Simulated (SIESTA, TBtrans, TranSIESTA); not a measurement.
# Green-function transport: H2 between adatoms on two Pt(111) faces, 3 x 3 cell (relaxed at zero bias, lead layers held), part 2 of 4

The experiment to be met: platinum break junctions in hydrogen at 4.2 K show a sharp histogram peak just below 1 G0, assigned to one H2 molecule in the contact (Measurement of the conductance of a hydrogen molecule (2002), arXiv cond-mat/0208407). Aim: how much does the transmission of H2 between adatoms on two Pt(111) faces, 3 x 3 cell (relaxed at zero bias, lead layers held) hang on the level of theory, and what does each level cost? The current runs along the third cell vector; the first and last atoms are layers of the leads.

SIESTA 5.4.2, TBtrans 5.4.2 and TranSIESTA 5.4.2; PBE, numerical atomic orbitals (SZP), PseudoDojo norm-conserving files converted to PSML; other levels are named step by step (the session's first sound run).

So far. Step 2 (Relaxation with the leads held): The path lists 3 of the run's 4 geometries; the energy of the last one is missing from the table. From the first geometry to the last the energy changes by -0.288 eV. Step 3 (Bulk run of the lead): SIESTA lists orbital radii in bohr. The longest on the lead's atoms, 6.39 bohr, is 3.38 Å, so two such orbitals overlap up to 6.77 Å; the nearest atoms of layers two apart are 9.31 Å apart.

**4. The junction at zero bias, case PBE, SZP, periodic**

This step: PBE, numerical atomic orbitals (SZP), PseudoDojo norm-conserving files converted to PSML; periodic run of the junction (SIESTA 5.4.2).

System of this step: H2 between adatoms on two Pt(111) faces, 3 x 3 cell as built, then relaxed. The cell holds 76 atoms: 74 Pt and 2 H. Cell: a = 8.422 Å, b = 8.422 Å, c = 24.570 Å, α = 90.0°, β = 90.0°, γ = 60.0°. Regions: left electrode layer, 27 atoms (27 Pt); scattering region, 22 atoms (20 Pt and 2 H); right electrode layer, 27 atoms (27 Pt). The structure's axis is c.

The junction runs as a periodic cell, and its Hamiltonian is saved for the transmission.

The input, DEV.fdf:

```
SystemLabel DEV
NumberOfAtoms 76
NumberOfSpecies 2
%block ChemicalSpeciesLabel
  1 78 Pt
  2 1 H
%endblock ChemicalSpeciesLabel
LatticeConstant 1.0 Ang
%block LatticeVectors
  8.421642 0.000000 0.000000
  4.210821 7.293356 0.000000
  0.000000 0.000000 24.570309
%endblock LatticeVectors
AtomicCoordinatesFormat Ang
%block AtomicCoordinatesAndAtomicSpecies
  0.000000 0.000000 1.146040 1
  1.403607 2.431119 1.146040 1
  2.807214 4.862237 1.146040 1
  2.807214 0.000000 1.146040 1
  4.210821 2.431119 1.146040 1
  5.614428 4.862237 1.146040 1
  5.614428 0.000000 1.146040 1
  7.018035 2.431119 1.146040 1
  8.421642 4.862237 1.146040 1
  1.403607 0.810373 3.438121 1
  2.807214 3.241491 3.438121 1
  4.210821 5.672610 3.438121 1
  4.210821 0.810373 3.438121 1
  5.614428 3.241491 3.438121 1
  7.018035 5.672610 3.438121 1
  7.018035 0.810373 3.438121 1
  8.421642 3.241491 3.438121 1
  9.825249 5.672610 3.438121 1
  2.807214 1.620746 5.730201 1
  4.210821 4.051864 5.730201 1
  5.614428 6.482983 5.730201 1
  5.614428 1.620746 5.730201 1
  7.018035 4.051864 5.730201 1
  8.421642 6.482983 5.730201 1
  8.421642 1.620746 5.730201 1
  9.825249 4.051864 5.730201 1
  11.228856 6.482983 5.730201 1
  4.210812 2.431114 7.744647 1
  4.210824 2.431121 9.395677 2
  4.210818 2.431117 10.590419 2
  4.210830 2.431124 12.241331 1
  1.403607 0.810373 14.255946 1
  2.807214 3.241491 14.255946 1
  4.210821 5.672610 14.255946 1
  4.210821 0.810373 14.255946 1
  5.614428 3.241491 14.255946 1
  7.018035 5.672610 14.255946 1
  7.018035 0.810373 14.255946 1
  8.421642 3.241491 14.255946 1
  9.825249 5.672610 14.255946 1
  2.807214 1.620746 16.548027 1
  4.210821 4.051864 16.548027 1
  5.614428 6.482983 16.548027 1
  5.614428 1.620746 16.548027 1
  7.018035 4.051864 16.548027 1
  8.421642 6.482983 16.548027 1
  8.421642 1.620746 16.548027 1
  9.825249 4.051864 16.548027 1
  11.228856 6.482983 16.548027 1
  0.000000 0.000000 18.840108 1
  1.403607 2.431119 18.840108 1
  2.807214 4.862237 18.840108 1
  2.807214 0.000000 18.840108 1
  4.210821 2.431119 18.840108 1
  5.614428 4.862237 18.840108 1
  5.614428 0.000000 18.840108 1
  7.018035 2.431119 18.840108 1
  8.421642 4.862237 18.840108 1
  1.403607 0.810373 21.132188 1
  2.807214 3.241491 21.132188 1
  4.210821 5.672610 21.132188 1
  4.210821 0.810373 21.132188 1
  5.614428 3.241491 21.132188 1
  7.018035 5.672610 21.132188 1
  7.018035 0.810373 21.132188 1
  8.421642 3.241491 21.132188 1
  9.825249 5.672610 21.132188 1
  2.807214 1.620746 23.424269 1
  4.210821 4.051864 23.424269 1
  5.614428 6.482983 23.424269 1
  5.614428 1.620746 23.424269 1
  7.018035 4.051864 23.424269 1
  8.421642 6.482983 23.424269 1
  8.421642 1.620746 23.424269 1
  9.825249 4.051864 23.424269 1
  11.228856 6.482983 23.424269 1
%endblock AtomicCoordinatesAndAtomicSpecies
XC.Functional GGA
XC.Authors PBE
PAO.BasisSize SZP
PAO.EnergyShift 0.01 Ry
PAO.SplitNorm 0.15
Mesh.Cutoff 300 Ry
ElectronicTemperature 300 K
Spin non-polarized
MaxSCFIterations 200
SCF.MustConverge true
SCF.DM.Tolerance 0.0001
SCF.H.Tolerance 0.001 eV
SCF.Mixer.Method Pulay
SCF.Mixer.Weight 0.05
SCF.Mixer.History 10
WriteMullikenPop 1
%block kgrid.MonkhorstPack
  4 0 0 0.0
  0 4 0 0.0
  0 0 2 0.0
%endblock kgrid.MonkhorstPack
%block TS.Elecs
  Left
  Right
%endblock TS.Elecs
%block TS.Elec.Left
  HS ELEC.TSHS
  chemical-potential Left
  semi-inf-direction -A3
  electrode-position 1
  bulk false
  Eta 0.0001 eV
  Out-of-core true
  tbt.Out-of-core false
%endblock TS.Elec.Left
%block TS.Elec.Right
  HS ELEC.TSHS
  chemical-potential Right
  semi-inf-direction +A3
  electrode-position end -1
  bulk false
  Eta 0.0001 eV
  Out-of-core true
  tbt.Out-of-core false
%endblock TS.Elec.Right
%block TS.ChemPots
  Left
  Right
%endblock TS.ChemPots
%block TS.ChemPot.Left
  mu V/2
  contour.eq
    begin
      C-Left
      T-Left
    end
%endblock TS.ChemPot.Left
%block TS.Contour.C-Left
  part circle
  from -120.0 eV + V/2 to -10 kT + V/2
  points 40
  method g-legendre
%endblock TS.Contour.C-Left
%block TS.Contour.T-Left
  part tail
  from prev to inf
  points 10
  method g-fermi
%endblock TS.Contour.T-Left
%block TS.ChemPot.Right
  mu -V/2
  contour.eq
    begin
      C-Right
      T-Right
    end
%endblock TS.ChemPot.Right
%block TS.Contour.C-Right
  part circle
  from -120.0 eV - V/2 to -10 kT - V/2
  points 40
  method g-legendre
%endblock TS.Contour.C-Right
%block TS.Contour.T-Right
  part tail
  from prev to inf
  points 10
  method g-fermi
%endblock TS.Contour.T-Right
TS.Elecs.Neglect.Principal true
TS.Contours.Eq.Pole 2.5 eV
%block TS.Contours.nEq
  neq
%endblock TS.Contours.nEq
%block TS.Contour.nEq.neq
  part line
  from -|V|/2 - 5 kT to |V|/2 + 5 kT
  delta 0.02 eV
  method mid-rule
%endblock TS.Contour.nEq.neq
SaveElectrostaticPotential true
DM.UseSaveDM true
SolutionMethod diagon
TS.HS.Save true
```

Command:

```sh
$ OMP_NUM_THREADS=1 mpirun -n 8 siesta DEV.fdf > periodic.scf0.out
```

Log:

```text
[set-up: chosen lines alone; mixer, timer, moment and ruler lines and repeats of a warning are left out throughout]
                           *  WELCOME TO SIESTA  *
reinit: Reading from file DEV.fdf
reinit: System Label: DEV
Semicore shell(s) with  8 electrons included in the valence for Pt
# WARNING: This information might be incomplete!
siesta: System type = bulk
initatomlists: Number of atoms, orbitals, and projectors:     76   970  2378
redata: Spin configuration                          = none
redata: Mesh Cutoff                                 =   300.0000 Ry
redata: Max. number of SCF Iter                     =      200
Total number of electrons:  1334.000000
siesta: k-grid: Number of k-points = 23
Attempting to read DM from file... Failed...
InitMesh: MESH = 80 x 80 x 256 = 1638400
InitMesh: Mesh cutoff (required, used) =   300.000   300.027 Ry
[...]
iscf     Eharris(eV)        E_KS(eV)     FreeEng(eV)     dDmax    Ef(eV) dHmax(eV)
   scf:    1  -260769.959944  -262165.153145  -262165.423260  0.682994  0.329320 74.916838
   scf:    2  -232940.248518  -254252.893237  -254253.016755  1.469642 -0.086671252.610927
   scf:    3  -262318.912560  -262780.163751  -262780.477943  1.308200 -0.301272 17.868704
   scf:    4  -262132.693266  -262605.666822  -262605.971689  0.381122 -1.344052 37.481598
   scf:    5  -261461.912597  -262130.553067  -262130.768167  0.952290 -1.525731 80.391287
   scf:    6  -262115.690955  -262133.964993  -262134.183537  0.106627 -1.649073 95.177935
   scf:    7  -262327.617683  -262250.969038  -262251.196952  0.060858 -1.765718101.322152
   scf:    8  -262448.981738  -262373.139691  -262373.364137  0.090493 -1.816953 99.643970
   scf:    9  -262868.637245  -262864.376281  -262864.708781  1.367960 -2.337444  9.378127
   scf:   10  -262858.332874  -262865.677899  -262866.023055  0.057893 -2.380666  8.967746
   scf:   11  -262560.734571  -262757.642069  -262757.951977  0.407270 -2.498320 37.740293
   scf:   12  -262894.827996  -262841.639485  -262841.941133  0.376846 -2.957912 13.351326
   scf:   13  -262868.070235  -262855.911366  -262856.224301  0.025898 -2.941704 13.477564
   scf:   14  -262889.325026  -262883.116037  -262883.463136  0.106526 -2.905011  3.486002
   scf:   15  -262881.404595  -262883.982451  -262884.330421  0.023497 -2.920987  2.682708
   scf:   16  -262883.569887  -262884.598361  -262884.949622  0.012945 -2.943029  1.370189
   scf:   17  -262884.718115  -262884.766603  -262885.119015  0.005498 -2.937325  1.095058
   scf:   18  -262884.828487  -262884.818014  -262885.169790  0.005453 -2.927329  0.612077
   scf:   19  -262884.822610  -262884.825561  -262885.177116  0.003801 -2.923520  0.533691
   scf:   20  -262884.844221  -262884.836438  -262885.187757  0.002489 -2.923389  0.388644
   scf:   21  -262884.848257  -262884.845225  -262885.196438  0.005099 -2.929593  0.087753
   scf:   22  -262884.845684  -262884.845860  -262885.197373  0.002375 -2.932184  0.043590
   scf:   23  -262884.846269  -262884.846121  -262885.197759  0.000992 -2.931558  0.037123
   scf:   24  -262884.846252  -262884.846196  -262885.197955  0.000662 -2.931185  0.024216
   scf:   25  -262884.846226  -262884.846220  -262885.198123  0.000630 -2.930570  0.015695
   scf:   26  -262884.846110  -262884.846170  -262885.198225  0.000541 -2.930097  0.011673
   scf:   27  -262884.846018  -262884.846095  -262885.198268  0.000257 -2.930165  0.007793
   scf:   28  -262884.845984  -262884.846044  -262885.198281  0.000166 -2.930122  0.009912
   scf:   29  -262884.845863  -262884.845958  -262885.198304  0.000292 -2.930013  0.002075
   scf:   30  -262884.845951  -262884.845955  -262885.198305  0.000030 -2.930065  0.001703
   scf:   31  -262884.845932  -262884.845944  -262885.198307  0.000023 -2.930077  0.001353
   scf:   32  -262884.845951  -262884.845947  -262885.198308  0.000041 -2.930179  0.000914
SCF Convergence by DM+H criterion
max |DM_out - DM_in|         :     0.0000414328
max |H_out - H_in|      (eV) :     0.0009138433
SCF cycle converged after 32 iterations
[...]
siesta: E_KS(eV) =          -262884.8459
[...]
Max    0.970407    constrained
[...]
siesta: Final energy (eV):
siesta:  Band Struct. =  -44229.666300
siesta:       Kinetic =   74789.570298
siesta:       Hartree =  324725.679262
siesta:         Edftu =       0.000000
siesta:       Eso     =       0.000000
siesta:    Ext. field =       0.000000
siesta:         Exch. =  -44891.008367
siesta:         Corr. =   -2895.153207
siesta:     Bulk bias =       0.000000
siesta:   Exch.-corr. =  -47786.161574
siesta:  Ion-electron = -734231.799555
siesta:       Ion-ion =  119617.865621
siesta:       Ekinion =       0.000000
siesta: D3 dispersion =       0.000000
siesta:         Total = -262884.845947
siesta:         Fermi =      -2.930179
[...]
WARNING: BASIS_ENTHALPY and BASIS_HARRIS_ENTHALPY files are deprecated. They will be removed in future releases.
[...]
dhscf: Vacuum level (max, mean) =    2.332763    2.298348 eV
[...]
Job completed
Job completed
```

Wall time 18 min (8 MPI ranks of Arm Neoverse N1, shared host); peak memory 2 GiB.

Numbers from this step:

```yaml
free_energy: -262885.1983 eV
fermi_energy: -2.930 eV
orbitals: 970
```

This run is periodic; the leads' self-energies come in only at the next step. The largest force on an atom between the electrode layers is 0.98 eV/Å; atoms there that the relaxation held count too.

**5. T(E) at 0 V, case PBE, SZP, periodic**

This step: PBE, numerical atomic orbitals (SZP), PseudoDojo norm-conserving files converted to PSML; Hamiltonian of the periodic cell between leads' self-energies (TBtrans 5.4.2).

With the Hamiltonian fixed, the transmission follows on an energy grid along the real axis; no further self-consistency is needed.

The input, TBT.fdf:

```
TS.Voltage 0 eV
TBT.HS DEV.TSHS
%block TBT.k
  4 0 0 0.0
  0 4 0 0.0
  0 0 1 0.0
%endblock TBT.k
%block TBT.Contour.line
  from -1.02 eV to 1.02 eV
  delta 0.04 eV
  method mid-rule
%endblock TBT.Contour.line
TBT.T.Bulk true
TBT.DOS.Gf true
TBT.T.Eig 5
TBT.Elecs.Eta 0.0001 eV
%include DEV.fdf
```

Command:

```sh
$ OMP_NUM_THREADS=1 mpirun -n 8 tbtrans TBT.fdf > periodic.tbt0.out
```

Log:

```text
[set-up: chosen lines alone; mixer, timer, moment and ruler lines and repeats of a warning are left out throughout]
                           *  WELCOME TO TBtrans  *
reinit: Reading from file TBT.fdf
reinit: System Label: DEV
tbt: Number of transport k-points = 10
tbt: Electronic temperature (reference)             =  300.0000 K
tbt: No applied bias
tbt:           >> Electrodes <<
tbt: >> Left
tbt:   Chemical shift                               =    0.000000 eV
tbt:   Electronic temperature                       =  300.000000 K
tbt:   Electrode self-energy imaginary Eta          =  0.1000E-03 eV
tbt: >> Right
tbt:   Chemical shift                               =    0.000000 eV
tbt:   Electronic temperature                       =  300.000000 K
tbt:   Electrode self-energy imaginary Eta          =  0.1000E-03 eV
ts:              >> TBtrans contour <<
 Left principal cell is perfect!
 Right principal cell is perfect!
Region (22): [A]-device
  [ 28 -- 49 ]
  [ 1 -- 27 ]
  [ 28 -- 31 ]
  [ 50 -- 76 ]
  [ 31 -- 49 ]
Region (2): [TRI] device region
tbt: [memory] sum of electrode and sparse: 32.559 MB
tbt: Estimated file size of DEV.TBT.nc: 1.914 MB
[...]
Currents (ensure entire Fermi function window):
Left -> Right, V [V] / I [A]:  0.00000     V /  0.00000     A
Left -> Right, V [V] / P [W]:  0.00000     V /  0.00000     W
```

Run time: 8.2 min. Hardware: 8 MPI ranks; peak memory 0.84 GiB.

This step gave:

```
transmission at the Fermi level : 0.9044
open channels of the lead       : 16.23
conductance                     : 0.9011 G₀
```

One spin. The transmission by energy, zero at the Fermi level:

```csv
energy (eV),transmission
-1.000,0.428
-0.920,0.351
-0.800,0.661
-0.760,0.696
-0.720,0.606
-0.600,0.678
-0.520,0.681
-0.440,0.822
-0.320,0.983
-0.280,0.999
-0.240,0.994
-0.160,0.938
-0.040,0.897
0.000,0.904
0.040,0.902
0.160,0.901
0.240,0.931
0.320,0.936
0.440,0.949
0.520,0.951
0.600,0.952
0.680,0.978
0.720,0.952
0.800,0.901
0.920,0.870
1.000,0.849
```

At the mean Fermi level; k in fractions of b1, b2. Transmission by k:

```csv
k1,k2,weight,t
-0.25,-8.54e-18,0.125,0.9002
0,0,0.0625,0.4714
0.5,1.71e-17,0.0625,1.003
-0.25,0.25,0.125,0.9317
0,0.25,0.125,0.9002
0.25,0.25,0.125,0.9001
0.5,0.25,0.125,0.9316
-0.25,0.5,0.125,0.9316
0,0.5,0.0625,1.003
0.5,0.5,0.0625,1.003
```

One spin. Open channels of the lead against energy, zero at the Fermi level:

```
energy (eV)  open channels of the lead
     -1.000                       16.9
     -0.920                       16.5
     -0.800                       14.6
     -0.720                       13.9
     -0.600                       14.6
     -0.520                       13.9
     -0.440                       16.9
     -0.320                       17.2
     -0.240                       17.6
     -0.160                       18.7
     -0.040                       16.6
      0.000                       16.2
      0.040                       13.2
      0.160                       11.1
      0.240                       9.18
      0.320                       7.31
      0.440                       6.19
      0.520                       7.67
      0.600                       6.93
      0.720                       6.19
      0.800                       5.81
      0.920                       5.81
      1.000                       5.81
```

The eigenchannel transmission by energy, zero at the Fermi level:

```
energy (eV)  channel 1  channel 2  channel 3
     -1.000      0.410     0.0151    0.00281
     -0.960      0.421     0.0154    0.00326
     -0.880      0.292     0.0136    0.00334
     -0.840      0.379    0.00835    0.00227
     -0.800      0.654    0.00584    0.00124
     -0.720      0.592     0.0117    0.00223
     -0.680      0.562    0.00923    0.00491
     -0.640      0.591     0.0116    0.00697
     -0.560      0.666     0.0421    0.00464
     -0.520      0.654     0.0235    0.00354
     -0.440      0.805     0.0126    0.00435
     -0.400      0.787     0.0232    0.00749
     -0.360      0.876     0.0128    0.00444
     -0.280      0.988    0.00736    0.00419
     -0.240      0.982    0.00807    0.00390
     -0.200      0.959    0.00900    0.00374
     -0.120      0.949    0.00825    0.00515
     -0.080      0.875    0.00765    0.00549
     -0.040      0.879     0.0122    0.00618
      0.000      0.880     0.0159    0.00800
      0.040      0.864     0.0281    0.00974
      0.080      0.868     0.0160    0.00866
      0.120      0.874     0.0163    0.00783
      0.200      0.889     0.0184    0.00734
      0.240      0.908     0.0174    0.00541
      0.280      0.918     0.0102    0.00293
      0.360      0.934    0.00540    0.00140
      0.400      0.941    0.00417    0.00111
      0.440      0.947    0.00189     5.1e-4
      0.520      0.949    0.00160     6.6e-4
      0.560      0.950    0.00169     6.0e-4
      0.640      0.954     1.0e-3     6.7e-4
      0.680      0.976     9.0e-4     6.6e-4
      0.720      0.950     8.0e-4     6.1e-4
      0.800      0.900     6.6e-4     5.6e-4
      0.840      0.890     6.4e-4     5.6e-4
      0.880      0.880     6.4e-4     5.1e-4
      0.960      0.859     6.4e-4     4.8e-4
      1.000      0.848     6.4e-4     4.8e-4
```

The conductance is 0.901 G0. The largest eigenchannels at the Fermi level pass 0.88 and 0.016 (means over the transverse mesh). By hand: With G0 = 2e²/h = 77.48 µS, G = 0.901 × 77.48 µS = 69.8 µS, a resistance of 14.3 kΩ a cell.

**6. Self-consistent junction, 0 V, case basis SZ**

This step: PBE, numerical atomic orbitals (SZ), PseudoDojo norm-conserving files converted to PSML; periodic run of the junction (SIESTA 5.4.2).

Changed here: basis SZ. A smaller basis is cheaper as a rule and a larger one more complete; the conductance shows what that is worth. The electrode was run again at this level first.

Edit DEV.fdf of step 4 so:

```diff
@@ -94,3 +94,3 @@
 XC.Authors PBE
-PAO.BasisSize SZP
+PAO.BasisSize SZ
 PAO.EnergyShift 0.01 Ry
```

Command:

```sh
$ OMP_NUM_THREADS=1 mpirun -n 8 siesta DEV.fdf > sz.scf0.out
```

Log:

```text
[...]
initatomlists: Number of atoms, orbitals, and projectors:     76   742  2378
siesta: k-grid: Number of k-points = 23
Attempting to read DM from file... Failed...
InitMesh: MESH = 80 x 80 x 256 = 1638400
[...]
iscf     Eharris(eV)        E_KS(eV)     FreeEng(eV)     dDmax    Ef(eV) dHmax(eV)
[...]
scf:   29  -262633.223627  -262633.223605  -262633.546873  0.000205 -0.423337  0.002301
   scf:   30  -262633.223603  -262633.223604  -262633.546873  0.000017 -0.423362  0.002092
   scf:   31  -262633.223598  -262633.223601  -262633.546874  0.000024 -0.423344  0.001448
   scf:   32  -262633.223588  -262633.223595  -262633.546874  0.000037 -0.423314  0.000784
[...]
SCF Convergence by DM+H criterion
max |DM_out - DM_in|         :     0.0000372325
max |H_out - H_in|      (eV) :     0.0007839068
SCF cycle converged after 32 iterations
siesta:         Total = -262633.223595
siesta:         Fermi =      -0.423314
dhscf: Vacuum level (max, mean) =    1.868410    1.629590 eV
Job completed
```

It took 9.3 min on 8 MPI ranks; peak memory 1.7 GiB.

**7. Transmission at zero bias, case basis SZ**

This step: PBE, numerical atomic orbitals (SZ), PseudoDojo norm-conserving files converted to PSML; Hamiltonian of the periodic cell between leads' self-energies (TBtrans 5.4.2).

TBT.fdf is that of step 5.

Command:

```sh
$ OMP_NUM_THREADS=1 mpirun -n 8 tbtrans TBT.fdf > sz.tbt0.out
```

Log:

```text
[set-up: chosen lines alone; mixer, timer, moment and ruler lines and repeats of a warning are left out throughout]
                           *  WELCOME TO TBtrans  *
reinit: Reading from file TBT.fdf
reinit: System Label: DEV
tbt: Number of transport k-points = 10
tbt: Electronic temperature (reference)             =  300.0000 K
tbt: No applied bias
tbt:           >> Electrodes <<
tbt: >> Left
tbt:   Chemical shift                               =    0.000000 eV
tbt:   Electronic temperature                       =  300.000000 K
[...]
tbt:   Electronic temperature                       =  300.000000 K
tbt:   Electrode self-energy imaginary Eta          =  0.1000E-03 eV
ts:              >> TBtrans contour <<
 Left principal cell is perfect!
 Right principal cell is perfect!
Region (22): [A]-device
  [ 28 -- 49 ]
  [ 1 -- 27 ]
  [ 28 -- 31 ]
  [ 50 -- 76 ]
  [ 31 -- 49 ]
Region (2): [TRI] device region
tbt: [memory] sum of electrode and sparse: 16.442 MB
tbt: Estimated file size of DEV.TBT.nc: 1.469 MB
[...]
Currents (ensure entire Fermi function window):
Left -> Right, V [V] / I [A]:  0.00000     V /  0.00000     A
Left -> Right, V [V] / P [W]:  0.00000     V /  0.00000     W
```

It took 3.8 min on 8 MPI ranks; peak memory 0.58 GiB.

One spin. The transmission by energy, zero at the Fermi level:

| energy (eV) | transmission |
| --- | --- |
| -1.000 | 0.766 |
| -0.920 | 0.734 |
| -0.800 | 0.890 |
| -0.720 | 0.930 |
| -0.680 | 0.967 |
| -0.600 | 0.954 |
| -0.560 | 0.982 |
| -0.520 | 0.943 |
| -0.440 | 0.991 |
| -0.360 | 0.998 |
| -0.320 | 0.997 |
| -0.240 | 0.993 |
| -0.160 | 0.981 |
| -0.040 | 0.963 |
| 0.000 | 0.974 |
| 0.040 | 0.971 |
| 0.120 | 0.995 |
| 0.160 | 0.992 |
| 0.240 | 0.965 |
| 0.320 | 0.916 |
| 0.440 | 0.863 |
| 0.520 | 0.801 |
| 0.600 | 0.768 |
| 0.720 | 0.743 |
| 0.800 | 0.759 |
| 0.920 | 0.771 |
| 1.000 | 0.764 |

The conductance is 0.971 G0, 7.8 % over that of the case PBE, SZP, periodic. At the Fermi level one eigenchannel carries it, with T = 0.97 (means over the transverse mesh).

(Continued in part 3 of 4.)

[Logs are printed without paths, hosts, clocks, repeated set-up lines and the standing remarks that a program may print on its own settings, such as how far it seeks lower states.]

[Hosts, paths, dates, database ids (printed as entryN), source tags and the programs' standing remarks are cut or masked in the printed files.]

[The hand estimate by Mott's formula is printed only where it lies within 25 % of the full integral.]
